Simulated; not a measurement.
# Monolayer T-SnSe2: surface electronic structure, part 2 of 3

Wanted: the bands by layer, the work function or ionisation potential, and valence spectra of monolayer T-SnSe2. Spin–orbit coupling is left out of the bands unless a step names it.

DFT, PBEsol, plane-wave PAW, scalar-relativistic; PAW set soft_1.

So far, gap on the k-mesh (eV): step 2 (the crystal that the slab is cut from) 0.647.

**4. Bands by layer (continued)**

A(k,E), total over k along the path and E. Zero: valence-band maximum.

Values in eV⁻¹, 12 rows by 16 columns, each cell a mean:
```
1.13 0.98 1.10 1.57 1.51 1.41 1.62 1.55 1.55 0.91 0.79 0.90 0.90 1.22 1.34 1.17
0.10 0.13 0.18 0.25 0.75 1.18 0.62 0.91 0.95 0.78 0.71 0.75 0.77 0.37 0.12 0.10
0.15 0.19 0.30 0.51 0.69 0.57 0.76 0.60 0.61 0.26 0.12 0.11 0.10 0.09 0.12 0.14
0.74 0.72 0.63 0.43 0.30 0.58 0.86 0.77 0.45 0.72 0.66 0.26 0.17 0.46 0.76 0.74
0.13 0.14 0.15 0.16 0.21 0.38 0.63 0.53 0.42 0.34 0.44 0.80 0.86 0.54 0.17 0.13
1.09 0.93 0.94 1.31 1.73 2.13 2.89 2.58 1.55 1.30 1.42 1.47 1.48 1.43 1.16 1.11
0.66 0.84 1.18 1.24 1.36 1.81 0.92 1.28 1.95 1.64 0.96 0.60 0.53 0.46 0.63 0.64
0.42 0.88 0.87 1.16 1.13 0.18 0.11 0.13 0.55 0.82 1.04 1.35 1.42 1.46 0.97 0.42
2.02 1.51 1.28 0.65 0.13 0.07 0.06 0.06 0.09 0.46 0.76 0.38 0.23 0.35 1.17 2.01
0.25 0.27 0.17 0.10 0.10 0.11 0.12 0.12 0.11 0.10 0.20 0.61 0.74 0.72 0.50 0.26
0.09 0.10 0.19 0.60 0.74 0.74 0.73 0.73 0.74 0.71 0.35 0.12 0.11 0.10 0.09 0.09
0.64 0.72 0.68 0.27 0.10 0.07 0.07 0.07 0.08 0.15 0.53 0.74 0.71 0.70 0.67 0.63
```
Columns: k along the path (Å⁻¹) from 0 to 2.60; rows upwards: E (eV) from -7.30 to 5.37.

A(k,E), top over k along the path and E. Zero: valence-band maximum.

Ten even steps from '_' (0.01 eV⁻¹) to '@' (1.00 eV⁻¹), each cell a mean:
```
====--::::--==--::::::..::..::--==--::::------------++++====
____..::::::--====--------------..................::..______
________________..--::..____..::::::::::::::::::::__________
____________________::::..::::..____________________________
________________....__......________________________________
....::::------::::::::..__..::::::::__________________......
::::::....__________..::::::..____..::::__________..----::::
______________________________________..::::::::::::..______
____________________....::..........____....::::..__________
____..........::--++##%%@@%%++==============----::....______
**++==----==++####++**%%##%%%%**----======++++++**##**++++**
----========++====**%%======**##%%==::..............::------
______..::--::..--==..______..--::==++==--::::......________
____..--::....====..____________::..::--==++++++++==--..____
::----::::--==::__________________::..__________..::------::
##++==------..______________________::::..__________..--++##
::::::::..____________________________..::::......::::--::::
____________________________________________..::::....______
__________________..............____________________________
____________..::::::..........::::::..______________________
________......________________________....__________________
........__________________________________..................
```
Columns: k along the path (Å⁻¹) from 0 to 2.60; rows upwards: E (eV) from -7.30 to 5.37.

A(k,E), middle over k along the path and E. Zero: valence-band maximum.

Ten even steps from '0' (0.01 eV⁻¹) to '9' (0.86 eV⁻¹), each cell a mean:
```
764334433442223574223333347777
012334466469997511111110121100
000000012431112332211111100000
000000000012122110000000000000
000000001001110000000000000000
111122222221012222000000000011
111100000002220001220000012211
000000000000000000012221220000
000000000000000000000111100000
000000001122331100000000000000
221111122224343311122222222222
111111111342123342100000000111
000011102300000212332211100000
000111143000000021123455542100
112234420000000002100000123221
654432100000000000220000001356
222210000000000000012211112222
000000000000000000000011110000
000000001122222110000000000000
000001343332223334310000000000
000233200000000000133210000000
444310000000000000001344444444
```
Columns: k along the path (Å⁻¹) from 0 to 2.60; rows upwards: E (eV) from -7.30 to 5.37.

Peaks of A(k,E) at the labelled points: for each region the eleven nearest the zero at most, each over 6 % of that point's highest, and the highest may be left out; weight and spread sum the levels within three half widths or 0.3 eV, so near peaks share levels. Peaks of the spectral function, the first 40 of 57 rows:

```
point  weight on  E (eV)  A (1/eV)  weight near the peak  rms spread of levels (eV)
    K      total   -7.22      1.61                     1                          0
    K      total   -3.74     3.547                     3                      0.182
    K      total   -0.86     3.217                     2                          0
    K      total    1.88     1.623                     1                          0
    K      total     5.3     3.193                     2                          0
    K        top   -7.22     0.207                 0.127                          0
    K        top   -3.74     0.907                 0.818                      0.188
    K        top    -3.4     0.699                 0.818                      0.188
    K        top   -0.86     1.075                 0.669                          0
    K        top    1.88     0.563                 0.348                          0
    K        top     5.3     0.816                 0.511                          0
    K     middle   -7.22     0.637                 0.398                          0
    K     middle   -3.74     0.869                 0.592                      0.119
    K     middle   -0.86     0.401                 0.248                          0
    K     middle    1.88     0.316                 0.194                          0
    K     middle     5.3     1.035                 0.649                          0
    Γ      total   -5.66     1.604                     1                          0
    Γ      total   -1.14     1.991                     1                          0
    Γ      total   -0.46     3.973                     4                      0.204
    Γ      total    -0.1     3.911                     4                      0.204
    Γ      total    1.64     1.723                     1                          0
    Γ      total    3.02     1.717                     1                          0
    Γ      total    4.62     3.326                     2                          0
    Γ        top   -5.66     0.418                  0.26                          0
    Γ        top   -1.14      0.62                 0.312                          0
    Γ        top   -0.46     1.229                 1.288                      0.204
    Γ        top    -0.1       1.3                 1.288                      0.204
    Γ        top    1.64     0.399                 0.227                          0
    Γ        top    3.02     0.377                 0.218                          0
    Γ        top    4.62     0.567                  0.33                          0
    Γ     middle   -5.66     0.535                 0.335                          0
    Γ     middle   -1.12     0.236                 0.117                          0
    Γ     middle   -0.48     0.499                 0.442                        0.2
    Γ     middle    -0.1     0.384                 0.442                        0.2
    Γ     middle    1.64     0.335                 0.198                          0
    Γ     middle    3.02     0.313                 0.178                          0
    Γ     middle    4.62     1.306                 0.816                          0
    M      total    -7.1     1.609                     1                          0
    M      total    -4.5      1.64                     1                          0
    M      total   -2.32     3.154                     2                      0.036
```

The DOS has structure finer than the step of the table below, so its rows give means over 1 eV, whole bins alone (the curve runs from -23.0 to 7.03 eV). Peaks (eV: height): total -21.1: 38.0, -11.7: 5.16, -0.8: 5.36, 5.4: 5.62; Se 4p -2.5: 2.51, -1.1: 3.67, -0.8: 5.10, -0.5: 4.63; Se 4s -11.7: 4.61; Sn 5p -4.1: 0.651, -2.6: 0.839, 4.4: 1.69, 5.4: 2.36; Sn 5s -7.1: 1.32, -6.2: 0.459, 1.9: 0.796, 2.3: 0.542.

Table of DOS by E, zero at the valence-band maximum; means over each step; values in states/eV/cell:

```
E (eV)   total    Se 4p    Se 4s    Sn 5p    Sn 5s    Sn 4d
   -22  5.7e-5        0        0        0        0   5.6e-5
   -21   10.00   0.0222   0.0156  0.00230   2.4e-4     9.96
   -20       0        0        0        0        0        0
   -19       0        0        0        0        0        0
   -18       0        0        0        0        0        0
   -17       0        0        0        0        0        0
   -16       0        0        0        0        0        0
   -15       0        0        0        0        0        0
   -14   0.103  0.00421   0.0678  0.00380   0.0275        0
   -13   0.857   0.0351    0.568    0.114    0.139   5.4e-4
   -12    2.84   0.0255     2.35    0.382   0.0599   0.0146
   -11   0.199   9.5e-4    0.180   0.0130  0.00335  0.00177
   -10       0        0        0        0        0        0
    -9       0        0        0        0        0        0
    -8  1.0e-4   3.5e-5        0        0   6.5e-5        0
    -7    1.13    0.396   0.0926  0.00100    0.638   9.1e-4
    -6   0.855    0.297    0.195   3.9e-4    0.358   4.5e-4
    -5  0.0691   0.0384  0.00516   0.0215  0.00331        0
    -4    1.46    0.896   0.0569    0.483  0.00225  0.00150
    -3    1.73     1.17   0.0592    0.470   0.0188  0.00189
    -2    1.97     1.45   0.0499    0.429   0.0155  0.00189
    -1    3.31     3.08   0.0230    0.142   0.0167   0.0101
     0    1.48     1.42  0.00386   0.0238  0.00173  0.00558
     1   0.539    0.312  0.00403   0.0148    0.182   3.6e-4
     2    1.45    0.875   0.0113   0.0397    0.480   5.2e-4
     3  0.0722   0.0136   0.0109   0.0382  0.00485        0
     4    1.13    0.241    0.110    0.667  0.00665   8.7e-5
     5    2.95    0.794    0.104     1.49  0.00365   1.7e-4
     6    3.55    0.606   0.0429    0.989  0.00440   1.1e-4
```

Sums over each group's atoms; a table of it gives point samples, which can step over narrow peaks. Table of DOS of the group by E, zero at the valence-band maximum; values in states/eV:

```
E (eV)  layer 1: Se 4p  layer 3: Se 4p  layer 2: Sn 5p  layer 1: Se 4s  layer 3: Se 4s  layer 2: Sn 5s  layer 2: Sn 4d
   -16               0               0               0               0               0               0               0
   -14          1.6e-5          1.6e-5          7.9e-6          2.8e-4          2.8e-4          2.4e-4               0
   -12          0.0115          0.0115           0.500            1.12            1.12          0.0333         0.00873
   -10               0               0               0               0               0               0               0
    -8               0               0               0               0               0               0               0
    -6           0.156           0.156          2.1e-4           0.109           0.109           0.393          3.7e-4
    -4           0.530           0.530           0.578          0.0297          0.0297          9.9e-4         0.00184
    -2           0.632           0.632           0.368          0.0168          0.0168          0.0138         0.00181
     0           0.445           0.445         0.00468          2.9e-4          2.9e-4          1.8e-4         0.00358
     2           0.549           0.549          0.0474         0.00752         0.00752           0.597          6.6e-4
     4           0.109           0.109           0.633          0.0590          0.0590         0.00701          7.7e-5
     6           0.199           0.199           0.649          0.0127          0.0127         0.00259          6.3e-5
```

Simulated valence spectra by photon energy, shown to 13 eV, since a deeper line would dwarf them at some energies; the 100 % can be that line's tail at the edge; this run's widths, added to any smearing of the DOS itself: Gaussian 0.6 eV, Lorentzian 0.1 eV. The intensity by binding energy, zero at the valence-band maximum; values in % of the maximum within 13 eV:

```
binding energy (eV)  21.2 eV  150 eV  1486.7 eV  5414.7 eV  5950 eV
               -1.0     1.05   0.584      0.910      0.404    0.376
               -0.5     4.60    2.46       3.76       1.60     1.48
                0.0     35.2    18.7       28.3       11.9     11.0
                0.5     92.9    49.5       74.9       31.8     29.4
                1.0     84.8    45.6       69.1       30.1     27.8
                1.5     39.8    21.9       33.8       15.7     14.6
                2.0     41.8    23.7       37.0       18.3     17.2
                2.5     52.0    30.2       47.1       24.1     22.6
                3.0     35.3    20.9       32.8       17.2     16.3
                3.5     27.8    16.7       26.4       14.1     13.3
                4.0     28.5    16.9       27.1       14.6     13.8
                4.5     14.7    8.90       14.3       7.85     7.44
                5.0     2.49    2.23       3.17       2.12     2.06
                5.5     4.76    9.67       11.4       9.96     9.92
                6.0     8.30    18.6       21.7       19.7     19.7
                6.5     9.25    19.5       23.6       21.7     21.7
                7.0     12.0    22.7       28.2       25.9     26.0
                7.5     3.58    6.55       8.29       7.56     7.57
                8.0    0.415   0.784       1.05      0.872    0.867
                8.5    0.197   0.440      0.613      0.475    0.469
                9.0    0.137   0.412      0.569      0.439    0.434
                9.5    0.106   0.486      0.639      0.511    0.506
               10.0   0.0862   0.705      0.860      0.730    0.725
               10.5   0.0723    1.41       1.57       1.43     1.43
               11.0        -    9.97       10.1       9.95     9.94
               11.5        -    75.4       75.1       75.1     75.1
               12.0        -    88.5       89.0       89.0     88.9
               12.5        -    43.4       44.2       44.3     44.3
```

Maxima picked by a test of local sharpness, so broad peaks and shoulders can be missing; peaks within 0.45 eV of a curve's cut are left out. Valence peaks, by row:

```
photon energy (eV)  binding energy (eV)  height (% of the maximum within 13 eV)  main shell  its share (%)
              21.2                6.948                                   12.26       Se 4p          99.79
              21.2                3.898                                   28.84       Se 4p          86.29
              21.2                2.398                                    53.5       Se 4p          91.01
              21.2               0.6976                                     100       Se 4p          99.09
               150                21.05                                   38.85       Sn 4d          96.78
               150                 11.8                                     100       Se 4s           97.6
               150                6.898                                   23.56       Sn 5s           53.5
               150                3.898                                   17.11       Se 4p          76.23
               150                2.398                                      31       Se 4p          82.31
               150               0.6976                                   53.37       Se 4p           97.3
              1487                21.05                                    1262       Sn 4d          99.89
              1487                 11.8                                     100       Se 4s          92.65
              1487                6.898                                   29.17       Sn 5s          51.83
              1487                3.898                                   27.42       Se 4p          70.74
              1487                2.398                                   48.27       Se 4p          78.61
              1487               0.6976                                   80.85       Se 4p          95.51
              5415                21.05                                   280.4       Sn 4d          99.61
              5415                 11.8                                     100       Se 4s          95.12
              5415                6.898                                   26.84       Sn 5s          68.49
              5415                3.948                                   14.73       Se 4p          54.69
              5415                2.398                                   24.52       Se 4p          64.45
              5415               0.6976                                   34.54       Se 4p           93.1
              5950                21.05                                   244.4       Sn 4d          99.56
              5950                 11.8                                     100       Se 4s          95.28
              5950                6.898                                   26.87       Sn 5s          69.72
              5950                3.948                                   13.92       Se 4p           53.2
              5950                2.398                                   23.06       Se 4p             63
              5950               0.6976                                   31.88       Se 4p          92.73
```

From the valence-band maximum. Planar mean, electrostatic potential against z:

```
z (Å)  planar mean, electrostatic potential (eV)
  0.0                                       6.03
  0.5                                       6.03
  1.0                                       6.03
  1.5                                       6.03
  2.0                                       6.03
  2.5                                       6.03
  3.0                                       6.03
  3.5                                       6.03
  4.0                                       6.03
  4.5                                       6.02
  5.0                                       6.00
  5.5                                       5.91
  6.0                                       5.47
  6.5                                       3.49
  7.0                                     -0.366
  7.5                                     -0.945
  8.0                                      -3.26
  8.5                                      -5.30
  9.0                                      -4.43
  9.5                                      -5.32
 10.0                                      -3.53
 10.5                                      -1.15
 11.0                                     -0.516
 11.5                                       2.97
 12.0                                       5.37
 12.5                                       5.88
 13.0                                       6.00
 13.5                                       6.02
 14.0                                       6.03
 14.5                                       6.03
 15.0                                       6.03
 15.5                                       6.03
 16.0                                       6.03
 16.5                                       6.03
 17.0                                       6.03
 17.5                                       6.03
```

Run time: 6.3 s on 4 threads of Arm Neoverse V1, shared host (SCF, states at listed k-points and DOS, PBEsol, SnSe2, 3 atoms, k-mesh 12×12×1, cutoff 420 eV).

(Part 2 of 3 ends here.)

[Logs are printed without paths, hosts, clocks, repeated set-up lines and the standing remarks that a program may print on its own settings, such as how far it seeks lower states.]

[Hosts, paths, dates, database ids (printed as entryN), source tags and the programs' standing remarks are cut or masked in the printed files.]

[Maps of the electrostatic potential energy from the program leave out the sawtooth potential of an applied field or a dipole correction, so their vacuum need not be flat; work functions include it.]
